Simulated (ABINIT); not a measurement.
# AlP (F-43m): one start, several treatments of the self-energy

How much does the gap of AlP (F-43m) depend on the approximation to the self-energy?

Calculated with ABINIT 10.8.3; PBE and many-body steps on it, plane waves.

Most raw output is cut from this account.

## Step 1: Starting point

The structure is cubic, space group F-43m (No. 216). Conventional cell: a = 5.473 Å, b = 5.473 Å, c = 5.473 Å, α = 90.00°, β = 90.00°, γ = 90.00°. Nearest to Al lie 4 P at 2.37 Å. Nearest to P lie 4 Al at 2.37 Å. Farther neighbours are not listed.

Structure file:

```cif
data_structure
_symmetry_space_group_name_H-M 'F-43m'
_symmetry_Int_Tables_number 216
_cell_length_a 5.4730
_cell_length_b 5.4730
_cell_length_c 5.4730
_cell_angle_alpha 90.000
_cell_angle_beta 90.000
_cell_angle_gamma 90.000
_cell_volume 163.93
loop_
_atom_site_label
_atom_site_type_symbol
_atom_site_symmetry_multiplicity
_atom_site_Wyckoff_symbol
_atom_site_fract_x
_atom_site_fract_y
_atom_site_fract_z
_atom_site_occupancy
Al1 Al 4 a 0.00000 0.00000 0.00000 1
P1 P 4 c 0.25000 0.25000 0.25000 1
```

The cell and positions are those that the Materials Project relaxed with its own functionals (PBE, PBE+U or r2SCAN), kept fixed.

## Step 2: Empty states on the mesh, 6×6×6 mesh, 358 bands

This step: ABINIT 10.8.3; DFT, PBE, plane waves, norm-conserving pseudopotentials.

The sums over transitions need many empty states on a uniform mesh; this step solves for them.

run.abi

```
acell 3*1.0 Angstrom
rprim 
  -0.000000000000 2.736483713000 2.736483713000
  2.736483713000 -0.000000000000 2.736483713000
  2.736483713000 2.736483713000 -0.000000000000
ntypat 2
znucl 13 15
natom 2
typat 1 2
xred 
  0.000000000000 0.000000000000 0.000000000000
  0.750000000000 0.750000000000 0.750000000000
pp_dirpath "pseudos"
pseudos "Al.upf, P.upf"
ecut 18
ngkpt 6 6 6
nshiftk 1
shiftk 0 0 0
kptopt 1
chksymbreak 0
irdden 1
istwfk *1
nband 358
prtvol 0
optdriver 6
gwr_task "HDIAGO"
paral_kgb 0
occopt 1
indata_prefix "in"
outdata_prefix "out"
tmpdata_prefix "tmp"
```

On the command line:

```
OMP_NUM_THREADS=1 mpirun -n 4 abinit run.abi > log
```

The job ended after 7.2 s (4 MPI ranks of Arm Neoverse V2, shared host; peak memory 0.38 GiB; 29 s of CPU time).

This step gave:

```
gap                                                           : 1.587 eV
k of the valence top                                          : 0, 0, 0
k of the conduction bottom                                    : 0.5, 0.5, 0
least direct gap                                              : 3.223 eV
k points computed                                             : 16
lowest point of the top converged band, above the valence top : 225.5068 eV
```

On this mesh the gap is 1.587 eV.

The density comes from a self-consistent run that is not shown.

## Step 3: Screening, 6×6×6 mesh, 350 bands, screening to 304.8 eV

The RPA dielectric matrix is built and inverted for each q.

This step: RPA screening on PBE, plane waves, norm-conserving pseudopotentials.

Changes to run.abi since step 2:

```diff
@@ -20,10 +20,11 @@
 chksymbreak 0
-irdden 1
 istwfk *1
-nband 358
-prtvol 0
-optdriver 6
-gwr_task "HDIAGO"
-paral_kgb 0
 occopt 1
+irdwfk 1
+optdriver 3
+nband 350
+ecuteps 11.2
+inclvkb 2
+awtr 1
+symchi 1
 indata_prefix "in"
```

Run time: 6.4 min. Hardware: 4 MPI ranks; peak memory 2.2 GiB; 26 min of CPU time.

This step gave:

```yaml
eps_infinity_with_local_fields_on_this_mesh_along_the_program_s_q_direction: 8.330
the_same_without_local_fields: 9.586
plasma_frequency: 16.41 eV
plane_waves_in_the_screening_matrix: 531
```

Local fields lower ε∞ by 13 %.

## Step 4: G0W0, Godby-Needs plasmon pole

The self-energy is evaluated for the states that the input lists, and the levels follow from it, in one-shot runs by the linearised quasiparticle equation.

This step: G0W0 on PBE, plane waves, norm-conserving pseudopotentials.

Changes to run.abi since step 3:

```diff
@@ -23,8 +23,17 @@
 irdwfk 1
-optdriver 3
+optdriver 4
 nband 350
+gwcalctyp 0
+ecutsigx 18
+symsigma 1
+nkptgw 2
+kptgw 
+  0.0000000000 0.0000000000 0.0000000000
+  0.5000000000 0.5000000000 0.0000000000
+bdgw 
+  2 8
+  3 6
 ecuteps 11.2
-inclvkb 2
-awtr 1
-symchi 1
+irdscr 1
+ppmodel 1
 indata_prefix "in"
```

It took 3.6 min on 4 MPI ranks; peak memory 2.8 GiB; 14 min of CPU time.

This step gave:

| Quantity | Value |
| --- | --- |
| G0W0 gap on the points computed | 2.429 eV |
| starting gap on the mesh | 1.587 eV |
| k of the valence top | 0, 0, 0 |
| k of the conduction bottom | 0.5, 0.5, 0 |
| Z at the valence top | 0.764 |
| Z at the conduction bottom | 0.793 |
| least direct G0W0 gap on the computed points | 4.135 eV |

The gap on the mesh goes from 1.59 eV to 2.43 eV, a correction of +0.84 eV.

## Step 5: G0W0, Hybertsen-Louie plasmon pole

Changes to run.abi since step 4:

```diff
@@ -37,3 +37,3 @@
 irdscr 1
-ppmodel 1
+ppmodel 2
 indata_prefix "in"
```

Elapsed: 3.4 min, on 4 MPI ranks; peak memory 2.6 GiB.

Numbers from this step:

```yaml
g0w0_gap_on_the_points_computed: 2.568 eV
starting_gap_on_the_mesh: 1.587 eV
k_of_the_valence_top: 0, 0, 0
k_of_the_conduction_bottom: 0.5, 0.5, 0
z_at_the_valence_top: 0.785
z_at_the_conduction_bottom: 0.81
least_direct_g0w0_gap_on_the_computed_points: 4.222 eV
```

Against G0W0 in ABINIT (6×6×6 mesh, 350 bands, screening to 304.8 eV, Godby-Needs plasmon pole), the gap moves by +0.139 eV.

## Step 6: G0W0, von der Linden-Horsch plasmon pole

Changes to run.abi since step 5:

```diff
@@ -37,3 +37,3 @@
 irdscr 1
-ppmodel 2
+ppmodel 3
 indata_prefix "in"
```

Wall time 77 s (4 MPI ranks); peak memory 2.3 GiB.

This step gave:

```
G0W0 gap on the points computed              : 2.429 eV
starting gap on the mesh                     : 1.587 eV
k of the valence top                         : 0, 0, 0
k of the conduction bottom                   : 0.5, 0.5, 0
least direct G0W0 gap on the computed points : 4.168 eV
```

Against G0W0 in ABINIT (6×6×6 mesh, 350 bands, screening to 304.8 eV, Godby-Needs plasmon pole), the gap moves by +0.000 eV.

## Step 7: G0W0, Engel-Farid plasmon pole

Changes to run.abi since step 6:

```diff
@@ -37,3 +37,3 @@
 irdscr 1
-ppmodel 3
+ppmodel 4
 indata_prefix "in"
```

The job ended after 77 s (4 MPI ranks; peak memory 2.4 GiB; 5.1 min of CPU time).

Numbers from this step:

```yaml
g0w0_gap_on_the_points_computed: 2.568 eV
starting_gap_on_the_mesh: 1.587 eV
k_of_the_valence_top: 0, 0, 0
k_of_the_conduction_bottom: 0.5, 0.5, 0
least_direct_g0w0_gap_on_the_computed_points: 4.207 eV
```

Against G0W0 in ABINIT (6×6×6 mesh, 350 bands, screening to 304.8 eV, Godby-Needs plasmon pole), the gap moves by +0.139 eV.

## Step 8: One-shot Hartree-Fock

This step: one-shot Hartree-Fock on PBE, plane waves, norm-conserving pseudopotentials.

Changes to run.abi since step 7:

```diff
@@ -24,4 +24,4 @@
 optdriver 4
-nband 350
-gwcalctyp 0
+nband 8
+gwcalctyp 5
 ecutsigx 18
@@ -35,5 +35,4 @@
   3 6
-ecuteps 11.2
-irdscr 1
-ppmodel 4
+ixc_sigma 40
+fftgw 31
 indata_prefix "in"
```

Run time: 1.9 s. Hardware: 4 MPI ranks; peak memory 0.09 GiB; 7.2 s of CPU time.

This step gave:

```
quasiparticle gap on the points computed              : 7.415 eV
starting gap on the mesh                              : 1.587 eV
k of the valence top                                  : 0, 0, 0
k of the conduction bottom                            : 0.5, 0.5, 0
least direct quasiparticle gap on the computed points : 9.766 eV
```

Against G0W0 in ABINIT (6×6×6 mesh, 350 bands, screening to 304.8 eV, Godby-Needs plasmon pole), the gap moves by +4.986 eV.

## Step 9: The runs together

Times are wall times on 4 MPI ranks of Arm Neoverse V2, shared host, good to a factor of about two. A run's time includes the screening step that it read.

| run | mesh | bands | screening cutoff (eV) | DFT gap (eV) | gap on the mesh (eV) | direct (eV) | ε∞ used | time |
| --- | --- | --- | --- | --- | --- | --- | --- | --- |
| G0W0, Godby-Needs plasmon pole | 6×6×6 | 350 | 304.8 | 1.587 | 2.429 | 4.135 | 8.33 | 10 min |
| G0W0, Hybertsen-Louie plasmon pole | 6×6×6 | 350 | 304.8 | 1.587 | 2.568 | 4.222 | 8.33 | 9.8 min |
| G0W0, von der Linden-Horsch plasmon pole | 6×6×6 | 350 | 304.8 | 1.587 | 2.429 | 4.168 | 8.33 | 7.7 min |
| G0W0, Engel-Farid plasmon pole | 6×6×6 | 350 | 304.8 | 1.587 | 2.568 | 4.207 | 8.33 | 7.7 min |
| one-shot Hartree-Fock | 6×6×6 | - | - | 1.587 | 7.415 | 9.766 | - | 1.9 s |

## Step 10: Results

```json
{
  "G0W0, Godby-Needs plasmon pole": "2.429 eV",
  "G0W0, Hybertsen-Louie plasmon pole": "2.568 eV",
  "G0W0, von der Linden-Horsch plasmon pole": "2.429 eV",
  "G0W0, Engel-Farid plasmon pole": "2.568 eV",
  "one-shot Hartree-Fock": "7.415 eV",
  "known limits": "not at the basis limit"
}
```

G0W0, Hybertsen-Louie plasmon pole: +0.139 eV against G0W0, Godby-Needs plasmon pole. G0W0, von der Linden-Horsch plasmon pole: no change against G0W0, Godby-Needs plasmon pole. G0W0, Engel-Farid plasmon pole: +0.139 eV against G0W0, Godby-Needs plasmon pole. One-shot Hartree-Fock: +4.986 eV against G0W0, Godby-Needs plasmon pole. Bare exchange alone opens the gap to 7.41 eV; against G0W0, correlation takes back 4.99 eV. Bands and cutoff are finite, so the gap is not at the basis limit. The miss can reach some tenths of an eV and take either sign; the mesh is an error of its own. In the G0W0 runs levels were corrected at 2 k points alone, so a gap called «on the mesh» is the least over those, and an edge elsewhere would be missed.

[Paths, hosts, dates, memory and timing lines, banners, echoed tables and standing remarks are left out of the program output.]

[Logs are printed without paths, hosts, clocks, repeated set-up lines and the standing remarks that a program may print on its own settings, such as how far it seeks lower states.]

[Runs of the session that timed out or met a known fault of the program may be left out.]

[Hosts, paths, dates, database ids (printed as entryN), source tags and the programs' standing remarks are cut or masked in the printed files.]

[G0W0 gaps are taken among the corrected bands and points alone; a level outside them can change the order at an edge.]

[Where the unnamed code stands beside ABINIT at settings called matched, ABINIT's density can come from a denser mesh and the files from another edition; pairs whose starting gaps differed by over 0.03 eV were left out, so agreement reads better than it is.]
